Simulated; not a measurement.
**Starting-point dependence of the GW gap of FeS2 (Marcasite)**

How much of the starting functional survives in the G0W0 gap of FeS2 (Marcasite)?

Program: an electronic-structure code. Level of theory: G0W0 on several functionals, plane waves, PAW. Results are calculated unless marked as measured.

In doubt: one-shot GW on d or f shells is unsure, so the values of those runs are not to be relied on.

## Step 1: Set-up

Symmetry: Pnnm, No. 58, orthorhombic system. The conventional cell has a = 4.445 Å, b = 5.425 Å, c = 3.386 Å, α = 90.00°, β = 90.00°, γ = 90.00°. Fe has 6 S at 2.24 to 2.25 Å nearest. Nearest to S lie 1 S at 2.21 Å and 3 Fe at 2.24 to 2.25 Å. Farther neighbours and most contacts between anions are not listed.

The cell and positions come from the Crystallography Open Database and are kept as given unless a step says otherwise. The default PAW set here is soft_2. Its files were made with PBE.

## Step 2: G0W0 on LDA

G0W0 replaces the xc potential by the self-energy, built once from these orbitals. Only a window of levels is corrected, while the sums run over the empty bands that the input names.

This step: G0W0 on LDA, plane waves, PAW.

File input.yaml:

```yaml
crystal:
  lattice:
    - [4.4446, 0.0, 0.0]
    - [0.0, 5.4246, 0.0]
    - [0.0, 0.0, 3.3864]
  atoms:
    - { symbol: Fe, position: [0.0, 0.0, 0.0] }
    - { symbol: Fe, position: [0.5, 0.5, 0.5] }
    - { symbol: S, position: [0.2004, 0.3787, 0.0] }
    - { symbol: S, position: [0.7996, 0.6213, 0.0] }
    - { symbol: S, position: [0.7004, 0.1213, 0.5] }
    - { symbol: S, position: [0.2996, 0.8787, 0.5] }
kpoints:
  mp_grid: { grid: [4, 4, 4] }
hamiltonian:
  xc: lda
scf:
  occupations: { method: fixed }
gw:
  n_empty_bands: 243
  ecut_chi: 120
  qp_bands: [v2, c2]
  qp_kpoints: band_edges
  screening: { model: contour_deformation }
```

Launch:

```bash
$ dft run input.yaml --threads 3 --pin off --max-ram 92160MiB --backend cuda --events-out ev --progress --plain --runs-dir out --devices 1 --max-vram 13GiB
```

Numbers of over 12 decimals in the logs are rounded to 6 here.

The program printed:

```text
GPUs: using 1 of 1 available (devices: 1).
Engine: dft, x86_64-unknown-linux-gnu
Pseudopotentials: kind: paw
Pseudopotential: Fe, paw, valence charge 16, recommended cutoff 420 eV (normal), Fe.paw
Pseudopotential: S, paw, valence charge 6, recommended cutoff 420 eV (normal), S.paw
Functional definition: SPW92
  exchange = slater_x
  correlation = pw_c
device memory: the entry about to start is reckoned to put 1.1 GiB on a device that reports 37.4 GiB free (of which the cap on the GPU budget leaves the run 13.0 GiB)
GPU FFT provider: cuFFT
GPU libraries: cuBLAS 13.8.2, cuFFT 12.4.0, cuSOLVER 12.3.4
Crystal: 6 atoms, lattice volume = 81.647 Å³
Basis set: ecut = 420 eV, 1607 PW (Γ)
Bands: 34, of which v1, the nominal top of the filled ones, is band 28 counted from 1 (27 counted from 0)
Symmetry: 8 space group operations
Space group: Pnnm (ITA 58), of the structure as read, at distance tolerance 4.3e-5 Å
k-points: 27 of 64
Non-local potential: Fe, projectors of the file, l = 0: 3, l = 1: 2, l = 2: 3, l = 3: 1
Non-local potential: S, projectors of the file, l = 0: 2, l = 1: 2, l = 2: 2
PAW form: soft (Blöchl's): semilocal exchange-correlation on the pseudo side does not see the compensation charge
PAW frozen core: Fe, regenerated for the run's functional, and the local potential with it (the file was generated under x = pbe(κ = 0.804, μ = 0.219515), c = pbe(β = 0.066725))
PAW frozen core: S, regenerated for the run's functional, and the local potential with it (the file was generated under x = pbe(κ = 0.804, μ = 0.219515), c = pbe(β = 0.066725))
PAW one-centre angular grid: Fe, 590 points (default); XC on 64 Gauss nodes
PAW one-centre angular grid: S, 110 points (default); XC on 64 Gauss nodes
Initial density: superposition of atomic densities (neutral atoms: chi_scale 0, normalization atom), corrected by the library's trained network
Initial wavefunctions: pseudopotential atomic-orbital guess
GPU buffer pool allocated for 28800 grid points (all kernels)
GPU transforms: local potential and band sums: pruned to the plane-wave sphere, on 30×40×24
Functional: x = slater, c = lda
SCF iter   1: F=—  HF=-12322.599558 eV  |F-HF|=—  |Δ(HF+E_count)|=         —  Δρ=1.06e-2  dr2=5.10e-2  ethr=1.77e-3  ⟨swp⟩=4.7  Hψ=3231  notcnv=0  defer=94
preconditioner: auto → Resta (q_TF=auto, 2.562 Å⁻¹)  ε∞=13.3  [insulator: Δε(μ)=0.747 eV  Ē_g=7.396 eV  n_scr=20 (ndim 8)  ℏωp=26.0 eV  f_vac=0.000  ε∞_Penn≈13.3]
SCF iter   2: F=—  HF=-12322.589989 eV  |F-HF|=—  |Δ(HF+E_count)|=   9.57e-3  Δρ=8.84e-3  dr2=2.80e-2  ethr=9.11e-5  ⟨swp⟩=2.0  Hψ=1220  notcnv=0  defer=108
SCF iter   3: F=—  HF=-12322.596646 eV  |F-HF|=—  |Δ(HF+E_count)|=   6.66e-3  Δρ=1.15e-2  dr2=1.10e-1  ethr=5.01e-5  ⟨swp⟩=2.9  Hψ=1693  notcnv=0  defer=103  recentre
SCF iter   4: F=—  HF=-12322.585321 eV  |F-HF|=—  |Δ(HF+E_count)|=   1.13e-2  Δρ=2.78e-3  dr2=2.35e-3  ethr=5.01e-5  ⟨swp⟩=2.4  Hψ=1312  notcnv=0  defer=99
SCF iter   5: F=—  HF=-12322.584661 eV  |F-HF|=—  |Δ(HF+E_count)|=   6.59e-4  Δρ=3.90e-4  dr2=9.31e-5  ethr=4.19e-6  ⟨swp⟩=3.0  Hψ=1825  notcnv=0  defer=105
SCF iter   6: F=—  HF=-12322.584652 eV  |F-HF|=—  |Δ(HF+E_count)|=   9.40e-6  Δρ=1.72e-4  dr2=1.95e-5  ethr=1.66e-7  ⟨swp⟩=2.1  Hψ=1180  notcnv=0  defer=55
SCF iter   7: F=—  HF=-12322.584652 eV  |F-HF|=—  |Δ(HF+E_count)|=   1.79e-7  Δρ=8.76e-5  dr2=5.17e-6  ethr=3.48e-8  ⟨swp⟩=1.0  Hψ=864  notcnv=0  defer=55
SCF iter   8: F=—  HF=-12322.584651 eV  |F-HF|=—  |Δ(HF+E_count)|=   5.39e-7  Δρ=1.27e-5  dr2=1.53e-7  ethr=9.24e-9  ⟨swp⟩=2.0  Hψ=1110  notcnv=0  defer=55
SCF iter   9: F=-12322.584651 eV  HF=-12322.584651 eV  |F-HF|=3.25e-8  |Δ(HF+E_count)|=   9.67e-9  Δρ=6.27e-6  dr2=3.45e-8  ethr=1.79e-10  ⟨swp⟩=7.9  Hψ=3026  notcnv=0
SCF 1 converged in 9 iterations: F = -12322.584651 eV  dr2 = 3.45e-8
  greatest PAW one-centre occupation: 1.001 electrons in one spin orbital (limit 2), on the Fe atom at site 1 (counted from 0), in its partial waves of l = 1
device memory: the entry about to start is reckoned to put 1.1 GiB (of the 1.2 GiB reckoned in all, the device holds 0.1 GiB already) on a device that reports 29.3 GiB free (of which the cap on the GPU budget leaves the run 12.9 GiB)
NSCF: frozen V_eff on 27 k-points, pencils in batches of 32, up to order 136
the band table was solved once the SCF had ended and its energy, with any forces and stress, was formed, with the checks that follow a solve (3811 applications of the Hamiltonian). They found nothing against the state; the energy, forces and stress were not computed again (output.eigenvalues in the input reference)
device memory: the entry about to start is reckoned to put 4.2 GiB on a device that reports 26.5 GiB free (of which the cap on the GPU budget leaves the run 13.0 GiB)
NSCF: frozen V_eff on 27 k-points
G₀W₀ screening: q 1/27
[... further progress lines ...]
SCF converged after 9 iterations
Free energy (F): -12322.584651 eV
Harris-Foulkes:  -12322.584651 eV  (|F-HF|=3.25e-8)
Internal energy: -12322.584651 eV  (E = F + TS)
E sigma→0 (E₀):  -12322.584651 eV
Fermi energy:    12.242932 eV
--- Per-component energies (eV) ---
  E_band       = -499.037483
  E_kinetic    = 1147.066787
  E_local      = -6180.462438  (includes V_loc(G=0)·N_el)
  E_nonlocal   = 553.388365
  E_hartree    = 2627.785740
  E_xc         = -625.597336
  E_vxc        = -662.560385  (∫ρ·V_xc dr)
  E_paw        = -4881.946535  (= ΣΔE_a)
  E_vpaw       = -612.060629  (= ΣTr[D̂ρ^β])
  E_aug_tail   = 0.001632  (compensation charges beyond the density's cutoff)
  E_ewald      = -4964.236727
  E_core_change = 1.415861  (= ΣΔE_core)
  E_smearing   = -0.000000  (= −TS)
  E_closure    = -0.000000  (closes the sum)
  Σ components = -12322.584651   (vs F -12322.584651, Δ=0.00e0)
--- Band table (eV; the first three rows and the last of 27) ---
  k-point 0: bands = [... 24 lower, 11.2589, 11.4916, 11.5237, 11.6749, 13.4454, 13.6094, 15.0057, 15.2667, ... 2 higher]
  k-point 1: bands = [... 24 lower, 11.2827, 11.2940, 12.0787, 12.2008, 13.7383, 13.8297, 13.9177, 14.6325, ... 2 higher]
  k-point 2: bands = [... 24 lower, 11.3219, 11.3219, 11.8742, 11.8742, 13.5845, 13.5845, 13.8278, 13.8278, ... 2 higher]
  k-point 26: bands = [... 24 lower, 11.6279, 11.6279, 11.9279, 11.9279, 13.8821, 13.8821, 14.2202, 14.2202, ... 2 higher]
--- G₀W₀: contour deformation, 8 samples at zero and on the imaginary axis and 1 off it, 64 q-points, 243 empty bands' worth ---
  eigenvalues of the whole cell's RPA ε∞ on this k-mesh (on a slab, of 1 + 4πα/V) = 21.0425, 21.3874, 22.7666; static W/v taken at q = 0 is 0.046150
  bands read: the sum over 271 bands ends inside a degenerate multiplet in 18 slots, whose members it reads at an even weight; the widest, k=2: bands 271 to 272 (counted from 1) at 1/2 each
  gw.qp_kpoints: band_edges: 27 of 27 stored k-points solved, in 2 passes; an edge of the gap read off the rows below is read off those points alone
  `?` marks the rows in doubt; gw_qp.tsv's column doubts and the gw_qp event give each row's grounds
    ik  band        ε_KS         Σx   Σc(E_QP)       V_xc       Z   E_QP_lin       E_QP  E_QP is
     0    27     11.5237   -33.5874     4.9744   -29.5255  0.6359    12.4092    12.4362  root
     0    28     11.6749   -30.3657     2.7241   -28.5561  0.6589    12.5703    12.5894  root
     0    29     13.4454   -11.6525    -3.8089   -15.7838  0.7504    13.7699    13.7678  root
     0    30     13.6094   -25.9062    -3.6205   -30.5506  0.6676    14.7052    14.6334  root
     1    27     12.0787   -33.2015     5.0441   -28.9533  0.6540    12.8582    12.8747  root
     1    28     12.2008   -33.1800     5.2832   -28.6444  0.6563    12.9334    12.9483  root
     1    29     13.7383   -24.1636    -4.1982   -29.3488  0.6700    14.7789    14.7253  root
     1    30     13.8297   -21.9561    -4.4074   -27.2638  0.6752    14.7671    14.7300  root
     2    27     11.8742   -35.2333     6.2004   -29.8958  0.6318    12.7106    12.7372  root
     2    28     11.8742   -35.2333     6.2004   -29.8958  0.6318    12.7106    12.7372  root
     2    29     13.5845   -22.2715    -5.6661   -28.9607  0.6681    14.6893    14.6077  root
     2    30     13.5845   -22.2715    -5.6661   -28.9607  0.6681    14.6893    14.6077  root
     3    27     11.6709   -33.2900     4.8331   -29.3397  0.6437    12.5312    12.5538  root
     3    28     11.7021   -29.6144     3.9624   -26.3254  0.6666    12.3633    12.3755  root
     3    29     13.3740   -14.6115    -3.4118   -18.5084  0.7357    13.8639    13.8591  root
     3    30     13.4409   -24.5708    -3.5652   -29.1355  0.6777    14.4925    14.4404  root
     4    27     12.0058   -33.0984     5.4638   -28.3914  0.6509    12.7454    12.7626  root
     4    28     12.1836   -32.6887     5.0250   -28.4089  0.6581    12.9144    12.9289  root
     4    29     13.5967   -21.7058    -4.5469   -27.1989  0.6827    14.5852    14.5430  root
     4    30     13.7937   -20.6705    -5.0022   -26.5779  0.6817    14.7371    14.6989  root
     5    27     11.8926   -35.5010     6.3047   -30.0618  0.6313    12.7317    12.7582  root
     5    28     11.8926   -35.5010     6.3047   -30.0618  0.6313    12.7317    12.7582  root
     5    29     13.2378   -23.8763    -4.7923   -29.7937  0.6716    14.3888    14.3628  root
     5    30     13.2378   -23.8763    -4.7923   -29.7937  0.6716    14.3888    14.3628  root
[...]
20    29     13.6824   -25.1263    -4.2374   -30.4425  0.6626    14.7940    14.7612  root ?
    20    30     13.6824   -25.1263    -4.2374   -30.4425  0.6626    14.7940    14.7612  root ?
[...]
25    27     11.7251   -32.8207     5.2098   -28.4169  0.6402    12.5081    12.5312  root
    25    28     11.7251   -32.8207     5.2098   -28.4169  0.6402    12.5081    12.5312  root
    25    29     13.8522   -21.9117    -3.8407   -26.6241  0.6838    14.7552    14.7240  root
    25    30     13.8522   -21.9117    -3.8407   -26.6241  0.6838    14.7552    14.7240  root
    26    27     11.9279   -35.9080     6.4893   -30.2851  0.6312    12.7682    12.7943  root
    26    28     11.9279   -35.9080     6.4893   -30.2851  0.6312    12.7682    12.7943  root
    26    29     13.8821   -15.6296    -3.8244   -20.0369  0.7207    14.4748    14.4651  root
    26    30     13.8821   -15.6296    -3.8244   -20.0369  0.7207    14.4748    14.4651  root
```

Elapsed: 45 s, on 1 × NVIDIA H100 80GB HBM3 (shared by 6 runs) with 3 threads of AMD EPYC 7R13 (Zen 3), shared host; peak memory 1.6 GiB; 73 s of CPU time.

Reading the cycles: dr2 is the Hartree energy of the density residual (eV), the measure of convergence; HF is the Harris–Foulkes estimate of the energy, which meets the free energy F at convergence.

This step gave:

* bands summed: 271
* RPA ε∞ on this mesh (eigenvalues): 21.04, 21.39, 22.77
* plane waves in the screening matrix: 225
* q-points in the mesh: 64
* G0W0 gap on the mesh: 0.7872 eV
* k of the valence top: 0.25, 0, 0.25
* k of the conduction bottom: 0, 0, 0
* starting gap on the mesh: 0.7383 eV
* Z at the valence top: 0.6604
* Z at the conduction bottom: 0.7504
* least direct G0W0 gap on the computed points: 1.178 eV

The gap on the mesh goes from 0.74 eV to 0.79 eV, a correction of +0.05 eV, though a band edge has moved to another state.

(Continued in part 2 of 2.)

[Paths, hosts, dates, memory and timing lines, banners, echoed tables and standing remarks are left out of the program output.]

[Logs are printed without paths, hosts, clocks, repeated set-up lines and the standing remarks that a program may print on its own settings, such as how far it seeks lower states.]

[Runs of the session that timed out or met a known fault of the program may be left out.]

[Cells called generated may have been cut or substituted from an entry of the Crystallography Open Database or the Materials Project.]

[Hosts, paths, dates, database ids (printed as entryN), source tags and the programs' standing remarks are cut or masked in the printed files.]
